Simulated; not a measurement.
## Monolayer T-TaS2, strain -2 %: surface electronic structure

How far below the vacuum do the levels of monolayer T-TaS2, strain -2 % lie, and where along the normal do they sit? The plain 1×1 cell leaves out the charge-density wave that the real sheet forms. Spin–orbit coupling is left out of the bands unless a step names it.

Program: an electronic-structure code. Level of theory: DFT, PBEsol, plane-wave PAW, scalar-relativistic; PAW set soft_1. Results are calculated unless marked as measured.

### 1. The structure

The cell holds 3 atoms: 2 S and 1 Ta. Cell: a = 3.283 Å, b = 3.283 Å, c = 17.930 Å, α = 90.0°, β = 90.0°, γ = 120.0°. It derives from TaS2. How the cell was made: sheets cut from a layered crystal; 1 sheet; biaxial strain (%): -2. Regions: L1, 1 atom (1 S); L2, 1 atom (1 Ta); L3, 1 atom (1 S). Vacuum lies along c.

### 2. Relaxation

The cut or typed positions aren't at rest, and spectra shift with geometry, so the relaxation comes first. A dispersion term is on.

input.yaml

```yaml
crystal:
  lattice:
    - [3.283, 0.0, 0.0]
    - [-1.6415, 2.8431614009, 0.0]
    - [0.0, 0.0, 17.93]
  atoms:
    - { symbol: S, position: [0.333333333, 0.666666667, 0.581706637] }
    - { symbol: Ta, position: [0.0, 0.0, 0.5], spin: -0.6 }
    - { symbol: S, position: [0.666666667, 0.333333333, 0.418293363] }
magnetization:
  spin_polarized: true
kpoints:
  mp_grid: { grid: [6, 6, 1] }
scf:
  occupations: { method: fermi_dirac, width: 0.02 }
  n_extra_bands: 8
hamiltonian:
  xc: pbesol
  pseudopotentials: { kind: paw, paw: { folder: soft_1 }, xc_functional: pbe }
  dispersion: d3bj
output:
  forces: true
  write_potential: true
  volumetric_format: []
relax:
  f_tol: 0.03
  max_steps: 45
```

Launch:

```
> dft run input.yaml --threads 4 --pin off --max-ram 11264MiB --backend cpu --events-out ev --progress --plain --runs-dir out
```

Numbers of over 12 decimals in the logs are rounded to 6 here.

The program printed:

```text
scf.n_extra_bands = 8 over 13 filled bands (N_el = 25.0): the run solves 21 bands
Engine: dft, aarch64-unknown-linux-gnu
Pseudopotentials: kind: paw
Pseudopotential: S, paw, valence charge 6, recommended cutoff 420 eV (normal), soft_1/S.paw
Pseudopotential: Ta, paw, valence charge 13, recommended cutoff 420 eV (normal), soft_1/Ta.paw
Functional definition: PBEsol
  exchange = pbesol_x
  correlation = pbesol_c
Crystal: 3 atoms, lattice volume = 167.360 Å³
Basis set: ecut = 420 eV, 3311 PW (Γ), exchange–correlation on 48×48×240 points (8 copies of the dense FFT grid, shifted against one another)
Bands: 21, of which v1, the nominal top of the filled ones, is band 13 counted from 1 (12 counted from 0)
Symmetry: 12 space group operations
Space group: P-3m1 (ITA 164), of the structure as read, at distance tolerance 5.5e-5 Å
Magnetic group: BNS 164.85 (UNI 1315), of the structure as read, at distance tolerance 5.5e-5 Å
k-points: 7 of 36
Non-local potential: S, projectors of the file, l = 0: 2, l = 1: 2, l = 2: 1
Non-local potential: Ta, projectors of the file, l = 0: 3, l = 1: 2, l = 2: 2, l = 3: 1
PAW form: soft (Blöchl's): semilocal exchange-correlation on the pseudo side does not see the compensation charge
PAW frozen core: S, regenerated for the run's functional, and the local potential with it (the file was generated under x = pbe(κ = 0.804, μ = 0.219515), c = pbe(β = 0.066725))
PAW frozen core: Ta, regenerated for the run's functional, and the local potential with it (the file was generated under x = pbe(κ = 0.804, μ = 0.219515), c = pbe(β = 0.066725))
PAW one-centre angular grid: S, 110 points (default); XC on 64 Gauss nodes
PAW one-centre angular grid: Ta, 590 points (default); XC on 64 Gauss nodes
Initial density: superposition of atomic densities (neutral atoms: chi_scale 0, normalization atom)
Starting moments: Σ|m| = 0.6 μB on 1 of 3 sites
Initial wavefunctions: pseudopotential atomic-orbital guess
Functional: x = pbesol(κ = 0.804, μ = 0.123457), c = pbesol(β = 0.046)
SCF iter   1: F=—  HF=-11581.594319 eV  |F-HF|=—  |Δ(HF+E_count)|=         —  Δρ=1.46e-2 (↑1.36e-2 ↓1.46e-2)  dr2=1.65e0  dr2_m=9.06e-3  M=-0.466 μB ∫|m|=0.473 μB  β_m=0.30  ethr=3.10e-3  ⟨swp⟩=11.6  Hψ=2328  notcnv=0
Mixer restart at iter 1: flushing history
preconditioner: auto → none  [insulator: Δε(μ)=0.069 eV  Ē_g=11.592 eV  σ=0.020 eV  W_gap=0.68  n_scr=10 (ndim 8)  ℏωp=11.8 eV  f_vac=0.627  D(μ)=3.59/eV (n_scr^D=10)  ε∞_Penn≈2.0]
SCF iter   2: F=—  HF=-11581.006018 eV  |F-HF|=—  |Δ(HF+E_count)|=   5.88e-1  Δρ=7.91e-3 (↑7.17e-3 ↓7.91e-3)  dr2=3.17e-1  dr2_m=6.79e-3  M=-0.374 μB ∫|m|=0.384 μB  β_m=0.41  ethr=3.10e-3  ⟨swp⟩=2.3  Hψ=566  notcnv=0  defer=37
preconditioner: auto → LDOS  [metal: Δε(μ)=0.022 eV  Ē_g=11.257 eV  σ=0.020 eV  W_gap=0.26  n_scr=10 (ndim 8)  ℏωp=11.8 eV  f_vac=0.633  D(μ)=5.80/eV (n_scr^D=56)]
spin=Collinear: LDOS preconditioning applied to the charge; magnetization (m = ρ↑ − ρ↓) channel mixes plain (no charge-response kernel on spin).
SCF iter   3: F=—  HF=-11580.926533 eV  |F-HF|=—  |Δ(HF+E_count)|=   7.95e-2  Δρ=3.56e-3 (↑3.17e-3 ↓3.56e-3)  dr2=2.88e-2  dr2_m=5.45e-3  M=-0.219 μB ∫|m|=0.254 μB  β_m=0.61  ethr=1.27e-3  ⟨swp⟩=2.8  Hψ=503  notcnv=0  defer=46
SCF iter   4: F=—  HF=-11580.967242 eV  |F-HF|=—  |Δ(HF+E_count)|=         —  Δρ=2.47e-3 (↑1.59e-3 ↓2.47e-3)  dr2=7.18e-3  dr2_m=5.28e-3  M=-0.064 μB ∫|m|=0.078 μB  β_m=0.61  ethr=1.15e-4  ⟨swp⟩=3.4  Hψ=562  notcnv=0  defer=46
SCF iter   5: F=—  HF=-11580.965787 eV  |F-HF|=—  |Δ(HF+E_count)|=   1.45e-3  Δρ=1.08e-3 (↑9.00e-4 ↓1.08e-3)  dr2=4.90e-4  dr2_m=1.38e-3  M=-0.039 μB ∫|m|=0.047 μB  β_m=0.80  ethr=2.87e-5  ⟨swp⟩=2.9  Hψ=569  notcnv=0  defer=43
SCF iter   6: F=—  HF=-11580.966199 eV  |F-HF|=—  |Δ(HF+E_count)|=   4.12e-4  Δρ=1.43e-4 (↑1.43e-4 ↓1.24e-4)  dr2=2.47e-5  dr2_m=2.32e-5  M=-0.011 μB ∫|m|=0.012 μB  β_m=0.84  ethr=1.96e-6  ⟨swp⟩=3.0  Hψ=640  notcnv=0  defer=41
SCF iter   7: F=—  HF=-11580.966231 eV  |F-HF|=—  |Δ(HF+E_count)|=   3.24e-5  Δρ=6.06e-5 (↑6.06e-5 ↓5.09e-5)  dr2=1.05e-6  dr2_m=4.55e-6  M=-0.005 μB ∫|m|=0.005 μB  β_m=0.92  ethr=9.88e-8  ⟨swp⟩=3.5  Hψ=622  notcnv=0  defer=41
SCF iter   8: F=—  HF=-11580.966238 eV  |F-HF|=—  |Δ(HF+E_count)|=   6.65e-6  Δρ=8.91e-6 (↑8.91e-6 ↓7.88e-6)  dr2=1.44e-7  dr2_m=8.33e-8  M=-0.001 μB ∫|m|=0.001 μB  β_m=0.96  ethr=4.19e-9  ⟨swp⟩=3.1  Hψ=599  notcnv=0  defer=41
SCF iter   9: F=—  HF=-11580.966238 eV  |F-HF|=—  |Δ(HF+E_count)|=   5.42e-7  Δρ=1.56e-6 (↑1.56e-6 ↓1.41e-6)  dr2=2.95e-9  dr2_m=2.49e-9  M=-0.000 μB ∫|m|=0.000 μB  β_m=0.96  ethr=5.76e-10  ⟨swp⟩=2.6  Hψ=522  notcnv=0  defer=41
SCF iter  10: F=-11580.966238 eV  HF=-11580.966238 eV  |F-HF|=8.37e-10  |Δ(HF+E_count)|=   8.13e-9  Δρ=4.48e-7 (↑4.33e-7 ↓4.48e-7)  dr2=2.92e-10  dr2_m=2.46e-10  M=-0.000 μB ∫|m|=0.000 μB  ethr=1.18e-11  ⟨swp⟩=7.0  Hψ=1759  notcnv=0
WARN: the starting moments were not kept: the SCF closed with an absolute magnetisation of 5.0e-5 μB, where they sum to 0.6 μB in size (1 site). That is at most 0.1 of that sum. Measured as dr2_m measures the in/out step, that magnetisation stands 2.8e-10 eV from none, at or under the dr2_threshold of 2.3e-5 eV: it is no larger than a step whose dr2_m would equal this threshold. The system may hold no moment; this SC [...]
SCF 1 converged in 10 iterations: F = -11580.966238 eV  dr2 = 2.92e-10
  greatest PAW one-centre occupation: 0.999 electrons in one spin orbital (limit 2), on the Ta atom at site 1 (counted from 0), in its partial waves of l = 0
relax step   1: F+E_penalty+E_count = -11580.96623841 eV  Δ(F+E_penalty+E_count) = +0.000e0 eV  max|allowed force component| = 1.303e0 eV/Å  Δτ_max = 0.0000 Å  (10 SCF iters, dr2 threshold 2.25e-5 eV, accepted)
Initial density: handed on by an earlier stage of this run
Starting moments: Σ|m| = 0.6 μB on 1 of 3 sites; this step starts from the density that it was given
Initial wavefunctions: those handed on with the density
iter 1 solved again at ethr=3.75e-4 eV; its pass at ethr=3.10e-3 eV (dr2=9.39e-2 eV) is discarded
SCF iter   1: F=—  HF=-11581.054983 eV  |F-HF|=—  |Δ(HF+E_count)|=         —  Δρ=2.15e-3 (↑2.15e-3 ↓2.15e-3)  dr2=7.97e-2  dr2_m=7.44e-10  M=-0.000 μB ∫|m|=0.000 μB  β_m=0.30  ethr=3.75e-4  ⟨swp⟩=2.1  Hψ=1465  notcnv=0  defer=42
preconditioner: auto → none  [insulator: Δε(μ)=0.271 eV  Ē_g=10.619 eV  σ=0.020 eV  W_gap=0.76  n_scr=10 (ndim 8)  ℏωp=11.8 eV  f_vac=0.627  D(μ)=6.40/eV (n_scr^D=68)  ε∞_Penn≈2.2]
SCF iter   2: F=—  HF=-11581.060581 eV  |F-HF|=—  |Δ(HF+E_count)|=   5.60e-3  Δρ=1.10e-3 (↑1.10e-3 ↓1.10e-3)  dr2=9.44e-3  dr2_m=1.07e-9  M=-0.000 μB ∫|m|=0.000 μB  β_m=0.28  ethr=3.19e-4  ⟨swp⟩=3.0  Hψ=480  notcnv=0  defer=42
SCF iter   3: F=—  HF=-11581.058969 eV  |F-HF|=—  |Δ(HF+E_count)|=   1.61e-3  Δρ=8.14e-4 (↑8.14e-4 ↓8.14e-4)  dr2=2.47e-3  dr2_m=8.08e-11  M=-0.000 μB ∫|m|=0.000 μB  β_m=0.48  ethr=3.77e-5  ⟨swp⟩=2.7  Hψ=432  notcnv=0  defer=42
SCF iter   4: F=—  HF=-11581.062110 eV  |F-HF|=—  |Δ(HF+E_count)|=   3.14e-3  Δρ=2.31e-4 (↑2.31e-4 ↓2.31e-4)  dr2=4.40e-4  dr2_m=2.38e-10  M=-0.000 μB ∫|m|=0.000 μB  β_m=0.49  ethr=9.89e-6  ⟨swp⟩=2.3  Hψ=474  notcnv=0  defer=42
SCF iter   5: F=—  HF=-11581.062310 eV  |F-HF|=—  |Δ(HF+E_count)|=   2.00e-4  Δρ=5.78e-5 (↑5.78e-5 ↓5.78e-5)  dr2=2.02e-5  dr2_m=2.06e-10  M=-0.000 μB ∫|m|=0.000 μB  β_m=0.58  ethr=1.76e-6  ⟨swp⟩=2.1  Hψ=341  notcnv=0  defer=42
SCF iter   6: F=-11581.062333 eV  HF=-11581.062334 eV  |F-HF|=5.88e-7  |Δ(HF+E_count)|=   2.42e-5  Δρ=1.04e-5 (↑1.04e-5 ↓1.03e-5)  dr2=8.14e-7  dr2_m=1.02e-10  M=-0.000 μB ∫|m|=0.000 μB  ethr=8.06e-8  ⟨swp⟩=10.4  Hψ=2283  notcnv=0
the starting moments were not kept: the SCF closed with an absolute magnetisation of 2.1e-4 μB, where they sum to 0.6 μB in size (1 site). That is at most 0.1 of that sum. Measured as dr2_m measures the in/out step, that magnetisation stands 4.1e-9 eV from none, at or under the dr2_threshold of 1.0e-4 eV: it is no larger than a step whose dr2_m would equal this threshold.
SCF 2 converged in 6 iterations: F = -11581.062333 eV  dr2 = 8.14e-7
relax step   2: F+E_penalty+E_count = -11581.06233326 eV  Δ(F+E_penalty+E_count) = -9.609e-2 eV  max|allowed force component| = 3.800e-1 eV/Å  Δτ_max = 0.1073 Å  (6 SCF iters, dr2 threshold 1.00e-4 eV, accepted)
SCF iter   1: F=—  HF=-11581.070773 eV  |F-HF|=—  |Δ(HF+E_count)|=         —  Δρ=3.99e-4 (↑3.99e-4 ↓3.99e-4)  dr2=1.40e-3  dr2_m=4.51e-10  M=-0.000 μB ∫|m|=0.000 μB  β_m=0.65  ethr=2.02e-4  ⟨swp⟩=4.4  Hψ=802  notcnv=0  defer=48
preconditioner: auto → none  [insulator: Δε(μ)=0.269 eV  Ē_g=10.756 eV  σ=0.020 eV  W_gap=0.75  n_scr=10 (ndim 8)  ℏωp=11.8 eV  f_vac=0.632  D(μ)=6.27/eV (n_scr^D=56)  ε∞_Penn≈2.2]
SCF iter   2: F=—  HF=-11581.071150 eV  |F-HF|=—  |Δ(HF+E_count)|=   3.78e-4  Δρ=1.78e-4 (↑1.78e-4 ↓1.78e-4)  dr2=6.07e-4  dr2_m=4.21e-10  M=-0.000 μB ∫|m|=0.000 μB  β_m=0.39  ethr=5.59e-6  ⟨swp⟩=3.6  Hψ=755  notcnv=0  defer=48
SCF iter   3: F=—  HF=-11581.070943 eV  |F-HF|=—  |Δ(HF+E_count)|=   2.07e-4  Δρ=1.29e-4 (↑1.29e-4 ↓1.29e-4)  dr2=1.26e-4  dr2_m=4.94e-10  M=-0.000 μB ∫|m|=0.000 μB  β_m=0.42  ethr=2.43e-6  ⟨swp⟩=2.0  Hψ=364  notcnv=0  defer=48
SCF iter   4: F=—  HF=-11581.071224 eV  |F-HF|=—  |Δ(HF+E_count)|=   2.81e-4  Δρ=5.70e-5 (↑5.68e-5 ↓5.70e-5)  dr2=2.28e-5  dr2_m=6.14e-10  M=-0.000 μB ∫|m|=0.000 μB  β_m=0.57  ethr=5.05e-7  ⟨swp⟩=2.0  Hψ=384  notcnv=0  defer=48
SCF iter   5: F=—  HF=-11581.071355 eV  |F-HF|=—  |Δ(HF+E_count)|=   1.31e-4  Δρ=2.34e-5 (↑2.29e-5 ↓2.34e-5)  dr2=7.75e-6  dr2_m=1.02e-9  M=-0.000 μB ∫|m|=0.000 μB  β_m=0.70  ethr=9.11e-8  ⟨swp⟩=2.9  Hψ=540  notcnv=0  defer=48
SCF iter   6: F=-11581.071377 eV  HF=-11581.071385 eV  |F-HF|=7.83e-6  |Δ(HF+E_count)|=   3.08e-5  Δρ=2.08e-5 (↑2.03e-5 ↓2.08e-5)  dr2=8.58e-6  dr2_m=6.01e-10  M=-0.001 μB ∫|m|=0.001 μB  ethr=3.10e-8  ⟨swp⟩=9.9  Hψ=2235  notcnv=0
the starting moments were not kept: the SCF closed with an absolute magnetisation of 5.4e-4 μB, where they sum to 0.6 μB in size (1 site). That is at most 0.1 of that sum. Measured as dr2_m measures the in/out step, that magnetisation stands 2.7e-8 eV from none, at or under the dr2_threshold of 9.0e-6 eV: it is no larger than a step whose dr2_m would equal this threshold.
SCF 3 converged in 6 iterations: F = -11581.071377 eV  dr2 = 8.58e-6
relax step   3: F+E_penalty+E_count = -11581.07137746 eV  Δ(F+E_penalty+E_count) = -9.044e-3 eV  max|allowed force component| = 4.744e-2 eV/Å  Δτ_max = 0.0270 Å  (6 SCF iters, dr2 threshold 9.02e-6 eV, accepted)
SCF iter   1: F=—  HF=-11581.071580 eV  |F-HF|=—  |Δ(HF+E_count)|=         —  Δρ=4.46e-5 (↑4.44e-5 ↓4.46e-5)  dr2=1.45e-5  dr2_m=1.66e-9  M=-0.001 μB ∫|m|=0.001 μB  β_m=0.65  ethr=6.54e-7  ⟨swp⟩=3.4  Hψ=868  notcnv=0  defer=48
preconditioner: auto → none  [insulator: Δε(μ)=0.276 eV  Ē_g=10.729 eV  σ=0.020 eV  W_gap=0.75  n_scr=10 (ndim 8)  ℏωp=11.8 eV  f_vac=0.632  D(μ)=6.28/eV (n_scr^D=56)  ε∞_Penn≈2.2]
SCF iter   2: F=—  HF=-11581.071529 eV  |F-HF|=—  |Δ(HF+E_count)|=   5.04e-5  Δρ=1.78e-5 (↑1.74e-5 ↓1.78e-5)  dr2=5.12e-6  dr2_m=2.41e-9  M=-0.001 μB ∫|m|=0.001 μB  β_m=0.41  ethr=5.79e-8  ⟨swp⟩=3.0  Hψ=656  notcnv=0  defer=48
SCF iter   3: F=—  HF=-11581.071528 eV  |F-HF|=—  |Δ(HF+E_count)|=   1.50e-6  Δρ=1.29e-5 (↑1.29e-5 ↓1.29e-5)  dr2=1.20e-6  dr2_m=2.76e-9  M=-0.001 μB ∫|m|=0.001 μB  β_m=0.42  ethr=2.05e-8  ⟨swp⟩=2.0  Hψ=366  notcnv=0  defer=48
SCF iter   4: F=—  HF=-11581.071529 eV  |F-HF|=—  |Δ(HF+E_count)|=   1.80e-6  Δρ=6.13e-6 (↑6.13e-6 ↓6.07e-6)  dr2=2.26e-7  dr2_m=3.63e-9  M=-0.001 μB ∫|m|=0.001 μB  β_m=0.58  ethr=4.81e-9  ⟨swp⟩=2.3  Hψ=394  notcnv=0  defer=48
SCF iter   5: F=—  HF=-11581.071530 eV  |F-HF|=—  |Δ(HF+E_count)|=   9.82e-7  Δρ=3.32e-6 (↑3.32e-6 ↓2.51e-6)  dr2=6.42e-8  dr2_m=6.41e-9  M=-0.001 μB ∫|m|=0.001 μB  β_m=0.79  ethr=9.05e-10  ⟨swp⟩=2.7  Hψ=507  notcnv=0  defer=48
iter 6 did not close the SCF: its close was put off for a magnetic moment that had not settled (scf_convergence_deferred on its scf_iter line)
SCF iter   6: F=-11581.071531 eV  HF=-11581.071531 eV  |F-HF|=1.84e-8  |Δ(HF+E_count)|=   2.34e-7  Δρ=2.18e-6 (↑2.18e-6 ↓1.70e-6)  dr2=2.53e-8  dr2_m=3.98e-9  M=-0.001 μB ∫|m|=0.001 μB  β_m=0.90  ethr=2.57e-10  ⟨swp⟩=8.2  Hψ=1921  notcnv=0
iter 7 did not close the SCF: its close was put off for a magnetic moment that had not settled (scf_convergence_deferred on its scf_iter line)
SCF iter   7: F=-11581.071531 eV  HF=-11581.071531 eV  |F-HF|=4.31e-9  |Δ(HF+E_count)|=   1.32e-8  Δρ=2.22e-6 (↑2.22e-6 ↓1.99e-6)  dr2=3.41e-9  dr2_m=6.59e-9  M=-0.002 μB ∫|m|=0.002 μB  β_m=0.95  ethr=1.01e-10  ⟨swp⟩=7.8  Hψ=1664  notcnv=0
iter 8 did not close the SCF: its close was put off for a magnetic moment that had not settled (scf_convergence_deferred on its scf_iter line)
SCF iter   8: F=-11581.071531 eV  HF=-11581.071531 eV  |F-HF|=9.00e-9  |Δ(HF+E_count)|=   3.07e-8  Δρ=2.86e-6 (↑2.86e-6 ↓2.64e-6)  dr2=4.16e-9  dr2_m=1.13e-8  M=-0.002 μB ∫|m|=0.002 μB  β_m=0.97  ethr=1.37e-11  ⟨swp⟩=7.0  Hψ=1713  notcnv=0
SCF iter   9: F=-11581.071531 eV  HF=-11581.071531 eV  |F-HF|=9.60e-10  |Δ(HF+E_count)|=   7.39e-8  Δρ=2.31e-7 (↑2.22e-7 ↓2.31e-7)  dr2=1.06e-9  dr2_m=4.35e-13  M=-0.000 μB ∫|m|=0.000 μB  ethr=1.37e-11  ⟨swp⟩=6.6  Hψ=1881  notcnv=0
the starting moments were not kept: the SCF closed with an absolute magnetisation of 1.5e-5 μB, where they sum to 0.6 μB in size (1 site). That is at most 0.1 of that sum. Measured as dr2_m measures the in/out step, that magnetisation stands 2.1e-11 eV from none, at or under the dr2_threshold of 1.0e-7 eV: it is no larger than a step whose dr2_m would equal this threshold.
SCF 4 converged in 9 iterations: F = -11581.071531 eV  dr2 = 1.06e-9
relax step   4: F+E_penalty+E_count = -11581.07153064 eV  Δ(F+E_penalty+E_count) = -1.532e-4 eV  max|allowed force component| = 1.526e-3 eV/Å  Δτ_max = 0.0029 Å  (9 SCF iters, accepted)
NSCF: frozen V_eff on 7 k-points
the band table was solved once a step of the walk had ended and its energy, with any forces and stress, was formed, with the checks that follow a solve (2557 applications of the Hamiltonian). They found nothing against the state; the energy, forces and stress were not computed again (output.eigenvalues in the input reference)
WARN: The input density's exchange-correlation potential varies sharply where the density is thin. Do not read a vacuum level from v_tot or v_xc, or from such a field of the output density. On a cell that repeats whose density bears no net charge and no dipole along the vacuum's axis use v_es (v_loc + v_h of the components); under efield.dipole_correction with no amplitude use v_es + v_field, which holds any external [...]
SCF converged after 9 iterations
Magnetization: -0.0000 μB (12.5000 up, 12.5000 down)
Absolute magnetization: 0.0000 μB (∫|ρ↑−ρ↓|, with the PAW one-centre terms)
Spin contamination: 0.0000 ħ² per cell (⟨S²⟩ above its minimum at these occupations)
Per-site moments (μB) at R_I (Å): [(-1.9552100181961915e-6, 1.009549), (-5.1900006626440995e-6, 1.009549), (-1.955210018180649e-6, 1.009549)]
Free energy (F): -11581.071531 eV
Harris-Foulkes:  -11581.071531 eV  (|F-HF|=9.60e-10)
Internal energy: -11581.063930 eV  (E = F + TS)
E sigma→0 (E₀):  -11581.067730 eV
Entropy (-TS):   -0.007601 eV (-2.534 meV/atom)
Fermi energy:    0.362525 eV
--- Per-component energies (eV) ---
  E_band       = -443.511204
  E_kinetic    = 605.513737
  E_local      = -11644.874322  (includes V_loc(G=0)·N_el)
  E_nonlocal   = 61.261035
  E_hartree    = 5529.339756
  E_xc         = -495.427845
  E_vxc        = -399.357503  (∫ρ·V_xc dr)
  E_paw        = -9366.149899  (= ΣΔE_a)
  E_vpaw       = -124.731485  (= ΣTr[D̂ρ^β])
  E_aug_tail   = 0.000103  (compensation charges beyond the density's cutoff)
  E_ewald      = 3729.650650
  E_disp       = -0.714755  (pairwise vdW)
  E_core_change = 0.337612  (= ΣΔE_core)
  E_smearing   = -0.007601  (= −TS)
  E_closure    = -0.000000  (closes the sum)
  Σ components = -11581.071531   (vs F -11581.071531, Δ=0.00e0)
--- Forces (eV/Å), atoms counted from 1 ---
  atom   1  S      0.00000000    -0.00000000     0.00152553
  atom   2  Ta     0.00000000    -0.00000000     0.00000000
  atom   3  S      0.00000000     0.00000000    -0.00152553
  max |Σ_I F_I| component: 4.34e-19 eV/Å
--- Band table (eV; the first three rows and the last of 14) ---
  k-point 0 ↑: bands = [... 9 lower, -2.5288, -0.2522, -0.2522, 0.4601, 0.4601, 0.4802, 4.4169, 4.4169, ... 4 higher]
  k-point 1 ↑: bands = [... 9 lower, -2.5833, -1.8385, -1.2925, 0.1092, 1.4249, 1.5878, 3.6849, 4.3950, ... 4 higher]
  k-point 2 ↑: bands = [... 9 lower, -3.3754, -2.3662, -1.6250, -0.7402, 2.4617, 2.5077, 4.7135, 4.7879, ... 4 higher]
  k-point 6 ↓: bands = [... 9 lower, -3.4150, -3.4150, -3.2810, 1.9037, 1.9037, 1.9400, 4.8510, 4.8510, ... 4 higher]
--- Relaxed structure (4 steps of the walk, 4 accepted, 0 SCFs on fresh bases) ---
  F+E_penalty+E_count = -11581.07153064 eV   max|allowed force component| = 1.526e-3 eV/Å
  atoms:
    - { symbol: S, position: [0.333333, 0.666667, 0.586349] }
    - { symbol: Ta, position: [0, 0, 0.500000] }
    - { symbol: S, position: [0.666667, 0.333333, 0.413651] }
```

Elapsed: 4.7 s, on 4 threads of Arm Neoverse V2, shared host; peak memory 0.42 GiB; 16 s of CPU time.

Step by step:

| step | energy less that of the first step (eV) | largest force component (eV/Å) |
| --- | --- | --- |
| 1 | 0.0000 | 1.3030 |
| 2 | -0.0961 | 0.3800 |
| 3 | -0.1051 | 0.0474 |
| 4 | -0.1053 | 0.0015 |

The run keeps the 12 symmetry operations that it works with, so distortions that break them were not tested.

The atoms that moved most (Å):

| atom | dx | dy | dz | length |
| --- | --- | --- | --- | --- |
| S1 | 0.000 | 0.000 | 0.083 | 0.083 |
| S3 | 0.000 | 0.000 | -0.083 | 0.083 |

Final coordinates:

```xyz
3
Lattice="3.2830 0.0000 0.0000 -1.6415 2.8432 0.0000 0.0000 0.0000 17.9300" Properties=species:S:1:pos:R:3
S     0.0000    1.8954   10.5132
Ta    0.0000    0.0000    8.9650
S     1.6415    0.9477    7.4168
```

Numbers from this step:

| Property | Result |
| --- | --- |
| free energy | -11581.0715 eV |
| energy at zero smearing | -11581.0677 eV |
| smearing term TS | 0.007601 eV |
| Fermi energy | 0.3625 eV |
| symmetry operations | 12 |
| work function, upper face | 4.937 eV |
| work function, lower face | 4.937 eV |

The relaxation ends 35 meV an atom lower, with a largest force component of 0.0015 eV/Å. The starting moments have collapsed: the run ends non-magnetic.

(Continued in part 2 of 3.)

[Logs are printed without paths, hosts, clocks, repeated set-up lines and the standing remarks that a program may print on its own settings, such as how far it seeks lower states.]

[Hosts, paths, dates, database ids (printed as entryN), source tags and the programs' standing remarks are cut or masked in the printed files.]

[Maps of the electrostatic potential energy from the program leave out the sawtooth potential of an applied field or a dipole correction, so their vacuum need not be flat; work functions include it.]
